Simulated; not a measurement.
## O_i (4-fold void) in Ga2O3 (R-3c), charge −1

Aim: the structure, spin and electronic states of O_i (4-fold void) in Ga2O3 (R-3c) with charge −1. The model is a cell of 80 host atoms with 1 O put in.

Method: plane-wave PAW DFT, PBEsol; relaxation and single points of a defect supercell at fixed charge in a uniform background.

### 1. The starting structure

The cell holds 81 atoms: 32 Ga and 49 O. Cell: a = 10.665 Å, b = 10.665 Å, c = 10.665 Å, α = 55.9°, β = 55.9°, γ = 55.9°. It derives from Ga2O3 (space group R-3c). Nearest the centre at fractional (0.043, 0.489, 0.447): O81 at 0.00 Å, Ga41 at 1.82 Å, O26 at 1.82 Å, O69 at 1.82 Å, O8 at 1.82 Å, Ga33 at 2.18 Å, O75 at 2.42 Å, O17 at 2.42 Å. The cell carries charge −1.

The host's dielectric constants go in as inputs: (4.48, 4.48, 4.34) for the electrons alone, (13.08, 13.08, 18.82) with the ions, from a response run on this crystal (DFPT, PBEsol) at that run's own cell.

The cell's shortest repeat is 10.0 Å.

The run is spin-polarised, with the moment locked to 1 μB.

### 2. Relaxation, PBEsol

Each atom starts 0.05 Å or so off its site in a random direction. Forces are taken at one point at (¼, ¼, ¼). The cell holds 1 electron more than the neutral one, with a uniform background that keeps it neutral on the whole. The electron count is odd, so at least one spin is unpaired; this run locks the moment at 1 μB.

Input file qm1_M1.relax/input.yaml:

```yaml
crystal:
  lattice:
    - [5.00103267, 2.88734759, 8.96582704]
    - [-5.00103267, 2.88734759, 8.96582704]
    - [0.0, -5.77469509, 8.96582708]
  atoms:
    - { symbol: Ga, position: [0.42786234, 0.42786234, 0.42786234] }
    - { symbol: Ga, position: [0.32213766, 0.32213766, 0.32213766] }
    - { symbol: Ga, position: [0.07213766, 0.07213766, 0.07213766] }
    - { symbol: Ga, position: [0.17786234, 0.17786234, 0.17786234] }
    - { symbol: O, position: [0.375, 0.2236078, 0.0263922] }
    - { symbol: O, position: [0.2236078, 0.0263922, 0.375] }
    - { symbol: O, position: [0.0263922, 0.375, 0.2236078] }
    - { symbol: O, position: [0.125, 0.2763922, 0.4736078] }
    - { symbol: O, position: [0.4736078, 0.125, 0.2763922] }
    - { symbol: O, position: [0.2763922, 0.4736078, 0.125] }
    - { symbol: Ga, position: [0.42786234, 0.42786234, 0.92786234] }
    - { symbol: Ga, position: [0.32213766, 0.32213766, 0.82213766] }
    - { symbol: Ga, position: [0.07213766, 0.07213766, 0.57213766] }
    - { symbol: Ga, position: [0.17786234, 0.17786234, 0.67786234] }
    - { symbol: O, position: [0.375, 0.2236078, 0.5263922] }
    - { symbol: O, position: [0.2236078, 0.0263922, 0.875] }
    - { symbol: O, position: [0.0263922, 0.375, 0.7236078] }
    - { symbol: O, position: [0.125, 0.2763922, 0.9736078] }
    - { symbol: O, position: [0.4736078, 0.125, 0.7763922] }
    - { symbol: O, position: [0.2763922, 0.4736078, 0.625] }
    - { symbol: Ga, position: [0.42786234, 0.92786234, 0.42786234] }
    - { symbol: Ga, position: [0.32213766, 0.82213766, 0.32213766] }
    - { symbol: Ga, position: [0.07213766, 0.57213766, 0.07213766] }
    - { symbol: Ga, position: [0.17786234, 0.67786234, 0.17786234] }
    - { symbol: O, position: [0.375, 0.7236078, 0.0263922] }
    - { symbol: O, position: [0.2236078, 0.5263922, 0.375] }
    - { symbol: O, position: [0.0263922, 0.875, 0.2236078] }
    - { symbol: O, position: [0.125, 0.7763922, 0.4736078] }
    - { symbol: O, position: [0.4736078, 0.625, 0.2763922] }
    - { symbol: O, position: [0.2763922, 0.9736078, 0.125] }
    - { symbol: Ga, position: [0.42786234, 0.92786234, 0.92786234] }
    - { symbol: Ga, position: [0.32213766, 0.82213766, 0.82213766] }
    - { symbol: Ga, position: [0.07213766, 0.57213766, 0.57213766] }
    - { symbol: Ga, position: [0.17786234, 0.67786234, 0.67786234] }
    - { symbol: O, position: [0.375, 0.7236078, 0.5263922] }
    - { symbol: O, position: [0.2236078, 0.5263922, 0.875] }
    - { symbol: O, position: [0.0263922, 0.875, 0.7236078] }
    - { symbol: O, position: [0.125, 0.7763922, 0.9736078] }
    - { symbol: O, position: [0.4736078, 0.625, 0.7763922] }
    - { symbol: O, position: [0.2763922, 0.9736078, 0.625] }
    - { symbol: Ga, position: [0.92786234, 0.42786234, 0.42786234] }
    - { symbol: Ga, position: [0.82213766, 0.32213766, 0.32213766] }
    - { symbol: Ga, position: [0.57213766, 0.07213766, 0.07213766] }
    - { symbol: Ga, position: [0.67786234, 0.17786234, 0.17786234] }
    - { symbol: O, position: [0.875, 0.2236078, 0.0263922] }
    - { symbol: O, position: [0.7236078, 0.0263922, 0.375] }
    - { symbol: O, position: [0.5263922, 0.375, 0.2236078] }
    - { symbol: O, position: [0.625, 0.2763922, 0.4736078] }
    - { symbol: O, position: [0.9736078, 0.125, 0.2763922] }
    - { symbol: O, position: [0.7763922, 0.4736078, 0.125] }
    - { symbol: Ga, position: [0.92786234, 0.42786234, 0.92786234] }
    - { symbol: Ga, position: [0.82213766, 0.32213766, 0.82213766] }
    - { symbol: Ga, position: [0.57213766, 0.07213766, 0.57213766] }
    - { symbol: Ga, position: [0.67786234, 0.17786234, 0.67786234] }
    - { symbol: O, position: [0.875, 0.2236078, 0.5263922] }
    - { symbol: O, position: [0.7236078, 0.0263922, 0.875] }
    - { symbol: O, position: [0.5263922, 0.375, 0.7236078] }
    - { symbol: O, position: [0.625, 0.2763922, 0.9736078] }
    - { symbol: O, position: [0.9736078, 0.125, 0.7763922] }
    - { symbol: O, position: [0.7763922, 0.4736078, 0.625] }
    - { symbol: Ga, position: [0.92786234, 0.92786234, 0.42786234] }
    - { symbol: Ga, position: [0.82213766, 0.82213766, 0.32213766] }
    - { symbol: Ga, position: [0.57213766, 0.57213766, 0.07213766] }
    - { symbol: Ga, position: [0.67786234, 0.67786234, 0.17786234] }
    - { symbol: O, position: [0.875, 0.7236078, 0.0263922] }
    - { symbol: O, position: [0.7236078, 0.5263922, 0.375] }
    - { symbol: O, position: [0.5263922, 0.875, 0.2236078] }
    - { symbol: O, position: [0.625, 0.7763922, 0.4736078] }
    - { symbol: O, position: [0.9736078, 0.625, 0.2763922] }
    - { symbol: O, position: [0.7763922, 0.9736078, 0.125] }
    - { symbol: Ga, position: [0.92786234, 0.92786234, 0.92786234] }
    - { symbol: Ga, position: [0.82213766, 0.82213766, 0.82213766] }
    - { symbol: Ga, position: [0.57213766, 0.57213766, 0.57213766] }
    - { symbol: Ga, position: [0.67786234, 0.67786234, 0.67786234] }
    - { symbol: O, position: [0.875, 0.7236078, 0.5263922] }
    - { symbol: O, position: [0.7236078, 0.5263922, 0.875] }
    - { symbol: O, position: [0.5263922, 0.875, 0.7236078] }
    - { symbol: O, position: [0.625, 0.7763922, 0.9736078] }
    - { symbol: O, position: [0.9736078, 0.625, 0.7763922] }
    - { symbol: O, position: [0.7763922, 0.9736078, 0.625] }
    - { symbol: O, position: [0.043095, 0.488884, 0.447135] }
  host:
    repeats: [2, 2, 2]
    atoms:
      - { symbol: Ga, position: [0.85572467, 0.85572467, 0.85572467] }
      - { symbol: Ga, position: [0.64427533, 0.64427533, 0.64427533] }
      # ... 8 more atoms of the perfect host
total_charge: -1
basis:
  ecutwfc: 420
  xc_grid: 2
hamiltonian:
  xc: pbesol
  pseudopotentials: { kind: paw, paw: { folder: soft_1 }, xc_functional: pbe }
kpoints:
  mp_grid: { grid: [1, 1, 1], shift: [0.25, 0.25, 0.25] }
magnetization:
  spin_polarized: true
  initial_magnetization: 1
  spin_locking: { lock_magnetization: hard }
scf:
  occupations: { method: fixed }
  max_iter: 60
output:
  forces: true
  charged_corrections:
    epsilon: [4.48, 4.48, 4.34]
    static_epsilon: [13.08, 13.08, 18.82]
    defect_position: [0.043095, 0.488884, 0.447135]
relax:
  f_tol: 0.02
  max_steps: 80
  random_displacement: { amplitude: 0.05, seed: 3182 }
checkpoint:
  write: "../qm1_M1.relax.run"
  compress: false
  write_wavefunctions: true
  write_every: 100000
```

On the command line:

```console
$ dft run input.yaml --threads 4 --pin off --max-ram 15073MiB --backend cpu --events-out ev --progress --plain --runs-dir out
```

Numbers of over 12 decimals in the logs are rounded to 6 here.

The log of the run:

```text
[... repeated set-up lines and file paths are left out, and long positions are rounded to six places ...]
Engine: dft, aarch64-unknown-linux-gnu
Pseudopotentials: kind: paw
Pseudopotential: Ga, paw, valence charge 13, recommended cutoff 420 eV (normal), soft_1/Ga.paw
Pseudopotential: O, paw, valence charge 6, recommended cutoff 420 eV (normal), soft_1/O.paw
Functional definition: PBEsol
  exchange = pbesol_x
  correlation = pbesol_c
Crystal: 81 atoms, lattice volume = 776.784 Å³
Basis set: ecut = 420 eV, 15215 PW (Γ), exchange–correlation on 144×144×144 points (8 copies of the dense FFT grid, shifted against one another)
Bands: 437, of which v1, the nominal top of the filled ones, is band 356 counted from 1 (355 counted from 0)
Symmetry: 1 space group operations
k-points: 1
Non-local potential: Ga, projectors of the file, l = 0: 2, l = 1: 2, l = 2: 3, l = 3: 1
Non-local potential: O, projectors of the file, l = 0: 2, l = 1: 2, l = 2: 1
PAW form: soft (Blöchl's): semilocal exchange-correlation on the pseudo side does not see the compensation charge
PAW frozen core: Ga, regenerated for the run's functional, and the local potential with it (the file was generated under x = pbe(κ = 0.804, μ = 0.219515), c = pbe(β = 0.066725))
PAW frozen core: O, regenerated for the run's functional, and the local potential with it (the file was generated under x = pbe(κ = 0.804, μ = 0.219515), c = pbe(β = 0.066725))
PAW one-centre angular grid: Ga, 590 points (default); XC on 64 Gauss nodes
PAW one-centre angular grid: O, 110 points (default); XC on 64 Gauss nodes
Initial density: superposition of atomic densities (chi_scale 0.1, normalization cell, long waves kept (reshape's long-wave potential 0.31 eV rms))
Starting moments: Σ|m| = 1 μB on 81 of 81 sites
Initial wavefunctions: pseudopotential atomic-orbital guess
Functional: x = pbesol(κ = 0.804, μ = 0.123457), c = pbesol(β = 0.046)
SCF iter   1: F=—  HF=-147288.175135 eV  |F-HF|=—  |Δ(HF+E_count)|=         —  Δρ=6.29e-2 (↑5.75e-2 ↓6.29e-2)  dr2=6.25e1  dr2_m=5.23e-1  M=1.000 μB ∫|m|=1.037 μB  β_m=0.30  ethr=3.10e-3  ⟨swp⟩=4.0  Hψ=2354  notcnv=0  defer=152
preconditioner: auto → Resta (q_TF=auto, 2.688 Å⁻¹)  ε∞=4.5  [insulator: Δε(μ)=0.419 eV  Ē_g=18.875 eV  n_scr=276 (ndim 8)  ℏωp=35.5 eV  f_vac=0.000  ε∞_Penn≈4.5]
spin=Collinear: Resta preconditioning applied to the charge; magnetization (m = ρ↑ − ρ↓) channel mixes plain (no charge-response kernel on spin).
SCF iter   2: F=—  HF=-147279.391394 eV  |F-HF|=—  |Δ(HF+E_count)|=    8.78e0  Δρ=4.31e-2 (↑4.31e-2 ↓4.18e-2)  dr2=2.50e1  dr2_m=5.77e-1  M=1.000 μB ∫|m|=1.072 μB  β_m=0.44  ethr=3.10e-3  ⟨swp⟩=2.5  Hψ=1570  notcnv=0  defer=159
SCF iter   3: F=—  HF=-147275.329088 eV  |F-HF|=—  |Δ(HF+E_count)|=    4.06e0  Δρ=2.89e-2 (↑2.55e-2 ↓2.89e-2)  dr2=1.99e1  dr2_m=3.15e-1  M=1.000 μB ∫|m|=1.047 μB  β_m=0.54  ethr=3.10e-3  ⟨swp⟩=3.0  Hψ=1581  notcnv=0  defer=152
SCF iter   4: F=—  HF=-147272.062149 eV  |F-HF|=—  |Δ(HF+E_count)|=    3.27e0  Δρ=1.10e-2 (↑1.10e-2 ↓8.57e-3)  dr2=3.24e0  dr2_m=1.68e-1  M=1.000 μB ∫|m|=1.133 μB  β_m=0.53  ethr=2.81e-3  ⟨swp⟩=2.0  Hψ=1264  notcnv=0  defer=159
SCF iter   5: F=—  HF=-147271.822414 eV  |F-HF|=—  |Δ(HF+E_count)|=   2.40e-1  Δρ=7.40e-3 (↑7.40e-3 ↓4.22e-3)  dr2=1.19e0  dr2_m=9.37e-2  M=1.000 μB ∫|m|=1.279 μB  β_m=0.76  ethr=4.56e-4  ⟨swp⟩=2.5  Hψ=1265  notcnv=0  defer=159
SCF iter   6: F=—  HF=-147271.860459 eV  |F-HF|=—  |Δ(HF+E_count)|=   3.80e-2  Δρ=7.46e-3 (↑3.21e-3 ↓7.46e-3)  dr2=3.74e-1  dr2_m=1.44e-1  M=1.000 μB ∫|m|=2.214 μB  β_m=0.88  ethr=1.68e-4  ⟨swp⟩=2.5  Hψ=1345  notcnv=0  defer=159
SCF iter   7: F=—  HF=-147271.901359 eV  |F-HF|=—  |Δ(HF+E_count)|=   4.09e-2  Δρ=4.87e-3 (↑2.26e-3 ↓4.87e-3)  dr2=4.24e-1  dr2_m=4.09e-2  M=1.000 μB ∫|m|=2.490 μB  β_m=0.94  ethr=5.27e-5  ⟨swp⟩=2.5  Hψ=1665  notcnv=0  defer=159
SCF iter   8: F=—  HF=-147271.902527 eV  |F-HF|=—  |Δ(HF+E_count)|=   1.17e-3  Δρ=4.11e-3 (↑2.77e-3 ↓4.11e-3)  dr2=4.10e-1  dr2_m=1.46e-2  M=1.000 μB ∫|m|=2.576 μB  β_m=0.71  ethr=5.27e-5  ⟨swp⟩=3.0  Hψ=1440  notcnv=0  defer=159
SCF iter   9: F=—  HF=-147271.864772 eV  |F-HF|=—  |Δ(HF+E_count)|=   3.78e-2  Δρ=1.73e-3 (↑1.73e-3 ↓7.70e-4)  dr2=1.67e-2  dr2_m=7.20e-3  M=1.000 μB ∫|m|=2.299 μB  β_m=0.75  ethr=5.27e-5  ⟨swp⟩=2.0  Hψ=959  notcnv=0  defer=159
SCF iter  10: F=—  HF=-147271.866603 eV  |F-HF|=—  |Δ(HF+E_count)|=   1.83e-3  Δρ=7.76e-4 (↑7.76e-4 ↓1.95e-4)  dr2=5.76e-3  dr2_m=1.05e-3  M=1.000 μB ∫|m|=2.232 μB  β_m=0.88  ethr=2.35e-6  ⟨swp⟩=3.0  Hψ=1441  notcnv=0  defer=159
SCF iter  11: F=—  HF=-147271.866065 eV  |F-HF|=—  |Δ(HF+E_count)|=   5.38e-4  Δρ=3.25e-4 (↑1.80e-4 ↓3.25e-4)  dr2=1.74e-3  dr2_m=9.22e-5  M=1.000 μB ∫|m|=2.142 μB  β_m=0.70  ethr=8.10e-7  ⟨swp⟩=2.5  Hψ=1438  notcnv=0  defer=155
SCF iter  12: F=—  HF=-147271.865835 eV  |F-HF|=—  |Δ(HF+E_count)|=   2.29e-4  Δρ=1.37e-4 (↑3.37e-5 ↓1.37e-4)  dr2=2.18e-4  dr2_m=3.31e-5  M=1.000 μB ∫|m|=2.169 μB  β_m=0.72  ethr=2.45e-7  ⟨swp⟩=2.0  Hψ=1400  notcnv=0  defer=153
SCF iter  13: F=—  HF=-147271.865840 eV  |F-HF|=—  |Δ(HF+E_count)|=   4.63e-6  Δρ=2.29e-5 (↑1.71e-5 ↓2.29e-5)  dr2=1.06e-5  dr2_m=5.25e-7  M=1.000 μB ∫|m|=2.160 μB  β_m=0.67  ethr=3.06e-8  ⟨swp⟩=2.0  Hψ=1339  notcnv=0  defer=152
SCF iter  14: F=—  HF=-147271.865840 eV  |F-HF|=—  |Δ(HF+E_count)|=   2.35e-7  Δρ=2.06e-5 (↑6.19e-6 ↓2.06e-5)  dr2=5.96e-6  dr2_m=6.46e-7  M=1.000 μB ∫|m|=2.160 μB  β_m=0.65  ethr=1.41e-9  ⟨swp⟩=3.0  Hψ=2210  notcnv=0
SCF iter  15: F=-147271.865840 eV  HF=-147271.865840 eV  |F-HF|=6.71e-8  |Δ(HF+E_count)|=   8.00e-8  Δρ=3.61e-6 (↑2.05e-6 ↓3.61e-6)  dr2=2.65e-7  dr2_m=1.72e-8  M=1.000 μB ∫|m|=2.161 μB  ethr=8.39e-10  ⟨swp⟩=3.0  Hψ=2071  notcnv=0
SCF 1 converged in 15 iterations: F = -147271.865840 eV  dr2 = 2.65e-7
  greatest PAW one-centre occupation: 0.998 electrons in one spin orbital (limit 2), on the Ga atom at site 40 (counted from 0), in its partial waves of l = 2
relax step   1: F+E_penalty+E_count = -147271.86584006 eV  Δ(F+E_penalty+E_count) = +0.000e0 eV  max|allowed force component| = 4.384e0 eV/Å  Δτ_max = 0.0000 Å  (15 SCF iters, dr2 threshold 1.00e-5 eV, accepted)
[... the SCF cycles and remarks between the steps are left out from here to the last step ...]
relax step   2: F+E_penalty+E_count = -147275.16831455 eV  Δ(F+E_penalty+E_count) = -3.302e0 eV  max|allowed force component| = 2.414e0 eV/Å  Δτ_max = 0.1967 Å  (7 SCF iters, dr2 threshold 1.00e-4 eV, accepted)
[...]
relax step  18: F+E_penalty+E_count = -147277.03754723 eV  Δ(F+E_penalty+E_count) = -1.011e-1 eV  max|allowed force component| = 4.703e-1 eV/Å  Δτ_max = 0.0502 Å  (6 SCF iters, dr2 threshold 1.00e-4 eV, accepted)
relax step  19: F+E_penalty+E_count = -147277.17817395 eV  Δ(F+E_penalty+E_count) = -1.406e-1 eV  max|allowed force component| = 5.331e-1 eV/Å  Δτ_max = 0.2000 Å  (7 SCF iters, dr2 threshold 5.99e-5 eV, accepted)
relax step  20: F+E_penalty+E_count = -147277.19342786 eV  Δ(F+E_penalty+E_count) = -1.525e-2 eV  max|allowed force component| = 1.007e0 eV/Å  Δτ_max = 0.1950 Å  (7 SCF iters, dr2 threshold 7.69e-5 eV, accepted)
relax step  21: F+E_penalty+E_count = -147277.37600875 eV  Δ(F+E_penalty+E_count) = -1.826e-1 eV  max|allowed force component| = 3.322e-1 eV/Å  Δτ_max = 0.2000 Å  (7 SCF iters, dr2 threshold 1.00e-4 eV, accepted)
relax step  22: F+E_penalty+E_count = -147277.40182053 eV  Δ(F+E_penalty+E_count) = -2.581e-2 eV  max|allowed force component| = 1.259e-1 eV/Å  Δτ_max = 0.0994 Å  (7 SCF iters, dr2 threshold 1.20e-5 eV, accepted)
relax step  23: F+E_penalty+E_count = -147277.40545369 eV  Δ(F+E_penalty+E_count) = -3.633e-3 eV  max|allowed force component| = 2.883e-2 eV/Å  Δτ_max = 0.0334 Å  (6 SCF iters, dr2 threshold 1.73e-6 eV, accepted)
SCF iter   1: F=—  HF=-147277.406598 eV  |F-HF|=—  |Δ(HF+E_count)|=         —  Δρ=2.84e-4 (↑2.37e-4 ↓2.84e-4)  dr2=5.44e-4  dr2_m=1.00e-4  M=1.000 μB ∫|m|=1.148 μB  β_m=0.30  ethr=5.35e-7  ⟨swp⟩=4.0  Hψ=1965  notcnv=0  defer=159
SCF iter   2: F=—  HF=-147277.406539 eV  |F-HF|=—  |Δ(HF+E_count)|=   5.85e-5  Δρ=1.99e-4 (↑1.66e-4 ↓1.99e-4)  dr2=2.63e-4  dr2_m=5.31e-5  M=1.000 μB ∫|m|=1.148 μB  β_m=0.64  ethr=7.65e-8  ⟨swp⟩=1.5  Hψ=951  notcnv=0  defer=152
SCF iter   3: F=—  HF=-147277.406506 eV  |F-HF|=—  |Δ(HF+E_count)|=   3.30e-5  Δρ=1.90e-5 (↑1.72e-5 ↓1.90e-5)  dr2=6.99e-6  dr2_m=4.10e-7  M=1.000 μB ∫|m|=1.148 μB  β_m=0.67  ethr=3.70e-8  ⟨swp⟩=2.0  Hψ=1431  notcnv=0  defer=152
SCF iter   4: F=—  HF=-147277.405658 eV  |F-HF|=—  |Δ(HF+E_count)|=   8.48e-4  Δρ=8.76e-6 (↑8.55e-6 ↓8.76e-6)  dr2=1.75e-6  dr2_m=6.54e-8  M=1.000 μB ∫|m|=1.148 μB  β_m=0.79  ethr=9.83e-10  ⟨swp⟩=2.0  Hψ=1433  notcnv=0  defer=152
SCF iter   5: F=—  HF=-147277.405658 eV  |F-HF|=—  |Δ(HF+E_count)|=   5.62e-8  Δρ=2.70e-6 (↑2.65e-6 ↓2.70e-6)  dr2=1.87e-7  dr2_m=5.32e-9  M=1.000 μB ∫|m|=1.148 μB  β_m=0.79  ethr=2.46e-10  ⟨swp⟩=2.5  Hψ=1342  notcnv=0  defer=152
SCF iter   6: F=-147277.405658 eV  HF=-147277.405658 eV  |F-HF|=3.55e-8  |Δ(HF+E_count)|=   1.02e-8  Δρ=1.40e-6 (↑1.31e-6 ↓1.40e-6)  dr2=4.53e-8  dr2_m=3.70e-10  M=1.000 μB ∫|m|=1.148 μB  ethr=1.41e-11  ⟨swp⟩=3.0  Hψ=2304  notcnv=0
SCF 24 converged in 6 iterations: F = -147277.405658 eV  dr2 = 4.53e-8
relax step  24: F+E_penalty+E_count = -147277.40565804 eV  Δ(F+E_penalty+E_count) = -2.043e-4 eV  max|allowed force component| = 1.509e-2 eV/Å  Δτ_max = 0.0040 Å  (6 SCF iters, accepted)
NSCF: frozen V_eff on 1 k-points
the band table was solved once a step of the walk had ended and its energy, with any forces and stress, was formed, with the checks that follow a solve (3285 applications of the Hamiltonian). They found nothing against the state; [...]
SCF converged after 6 iterations
Stability checked in part: among states of this total moment the steps that led to this state did not find it unstable. No probe was made; neither looks for a lower state of another moment (fixed_total_moment; see scf.lower_state_search)
Magnetization: 1.0000 μB (356.0000 up, 355.0000 down)
Absolute magnetization: 1.1474 μB (∫|ρ↑−ρ↓|, with the PAW one-centre terms)
Spin contamination: 0.0041 ħ² per cell (⟨S²⟩ above its minimum at these occupations)
Per-site moments (μB) at R_I (Å): [(-0.00149125, 0.783587), (-0.00149271, 0.783570), (-4.4135005084827975e-5, 0.795248), [... 78 left out ...]
Free energy (F): -147277.405658 eV
Harris-Foulkes:  -147277.405658 eV  (|F-HF|=3.55e-8)
Internal energy: -147277.405658 eV  (E = F + TS)
E sigma→0 (E₀):  -147277.405658 eV
Fermi energy:    10.417115 (↑ 10.417115, ↓ 9.661183) eV
--- Per-component energies (eV) ---
  E_band       = 33.282012
  E_kinetic    = 11897.058176
  E_local      = -51107.851874  (includes V_loc(G=0)·N_el)
  E_nonlocal   = -152.555606
  E_hartree    = 30671.576431
  E_xc         = -5450.698087
  E_vxc        = -6221.685152  (∫ρ·V_xc dr)
  E_paw        = -70492.637701  (= ΣΔE_a)
  E_vpaw       = -15724.863868  (= ΣTr[D̂ρ^β])
  E_aug_tail   = 0.032261  (compensation charges beyond the density's cutoff)
  E_ewald      = -62671.673697
  E_core_change = 29.344439  (= ΣΔE_core)
  E_smearing   = -0.000000  (= −TS)
  E_closure    = 0.000000  (closes the sum)
  E_deformation_potential = -18.664027  (in the stress; not in F)
  Σ components = -147277.405658   (vs F -147277.405658, Δ=0.00e0)
--- Forces (eV/Å), atoms counted from 1 ---
  atom   1  Ga    -0.01017602     0.00263169    -0.00466668
  atom   2  Ga    -0.00785151    -0.00173428     0.00518701
  [... 5 atoms left out ...]
  atom   8  O      0.00492349    -0.00658754    -0.00755518
  [... 8 atoms left out ...]
  atom  17  O      0.00079230    -0.00521237     0.00066653
  [... 8 atoms left out ...]
  atom  26  O      0.00061512     0.00204261    -0.00295336
  [... 6 atoms left out ...]
  atom  33  Ga     0.00684320     0.01410521    -0.00883262
  [... 7 atoms left out ...]
  atom  41  Ga     0.00152829     0.00282717     0.00575057
  [... 18 atoms left out ...]
  atom  60  O     -0.00093620    -0.00044193    -0.00149056
  [... 8 atoms left out ...]
  atom  69  O     -0.00395642     0.00037041    -0.00403967
  [... 5 atoms left out ...]
  atom  75  O     -0.00350313    -0.00004443    -0.00081539
  [... 5 atoms left out ...]
  atom  81  O     -0.00178661    -0.00009572     0.00176182
  max |Σ_I F_I| component: 1.95e-5 eV/Å
--- Charged-cell corrections in eV (Makov–Payne, q = -1.000 e, ε = [13.080, 13.080, 18.820]) ---
  F (periodic)     = -147277.405658  (uncorrected; the corrections below are reported, never added to it)
  E_corr1          = +0.153049  (monopole, q²α_M/2ε̄L, of the cell on which ε is isotropic)
  F Makov-Payne    = -147277.252609  (F + E_corr1; no measured alignment; for a localised charge, not one spread in a band: unchecked)
  no potential alignment in this run, which stands beside a crystal: run the host's input off dft write-host-input, and read the two finished runs by dft place-levels (neither reads a slab, a wire or a sheet, whose cell leaves a vacuum)
--- Band table (eV) ---
  k-point 0 ↑: bands = ["-9.9206", "-9.4698", "-9.2294", "-9.0194", [... 429 left out ...] "20.8174", "20.8803", "20.9285", "21.0457"]
  k-point 0 ↓: bands = ["-9.8474", "-9.3703", "-9.0691", "-9.0080", [... 429 left out ...] "20.8423", "20.8916", "20.9358", "21.0516"]
--- Relaxed structure (24 steps of the walk, 21 accepted, 0 SCFs on fresh bases) ---
  F+E_penalty+E_count = -147277.40565804 eV   max|allowed force component| = 1.509e-2 eV/Å
  atoms:
    - { symbol: Ga, position: [0.431818, 0.432072, 0.424541] }
    - { symbol: Ga, position: [0.315162, 0.315411, 0.326973] }
    [... 5 atoms left out ...]
    - { symbol: O, position: [0.121229, 0.252448, 0.478849] }
    [... 8 atoms left out ...]
    - { symbol: O, position: [0.024422, 0.370312, 0.730628] }
    [... 8 atoms left out ...]
    - { symbol: O, position: [0.259904, 0.611458, 0.343510] }
    [... 6 atoms left out ...]
    - { symbol: Ga, position: [0.074404, 0.569014, 0.567129] }
    [... 7 atoms left out ...]
    - { symbol: Ga, position: [0.931169, 0.429209, 0.427065] }
    [... 18 atoms left out ...]
    - { symbol: O, position: [0.777875, 0.471925, 0.625333] }
    [... 8 atoms left out ...]
    - { symbol: O, position: [0.952257, 0.635041, 0.265418] }
    [... 5 atoms left out ...]
    - { symbol: O, position: [0.872701, 0.726287, 0.526839] }
    [... 5 atoms left out ...]
    - { symbol: O, position: [0.135760, 0.487202, 0.408080] }
```

It took 14 min on 4 threads of Arm Neoverse V2, shared host; peak memory 4 GiB.

(Continued in part 2 of 2.)

[Logs are printed without paths, hosts, clocks, repeated set-up lines and the standing remarks that a program may print on its own settings, such as how far it seeks lower states.]

[Hosts, paths, dates, database ids (printed as entryN), source tags and the programs' standing remarks are cut or masked in the printed files.]

[A defect's name tells the site on which it was built; relaxed atoms can leave that site.]

[For some hosts the program warned that the k-mesh of the response run may be too coarse for force constants and the static dielectric constant; such warnings are not shown here.]
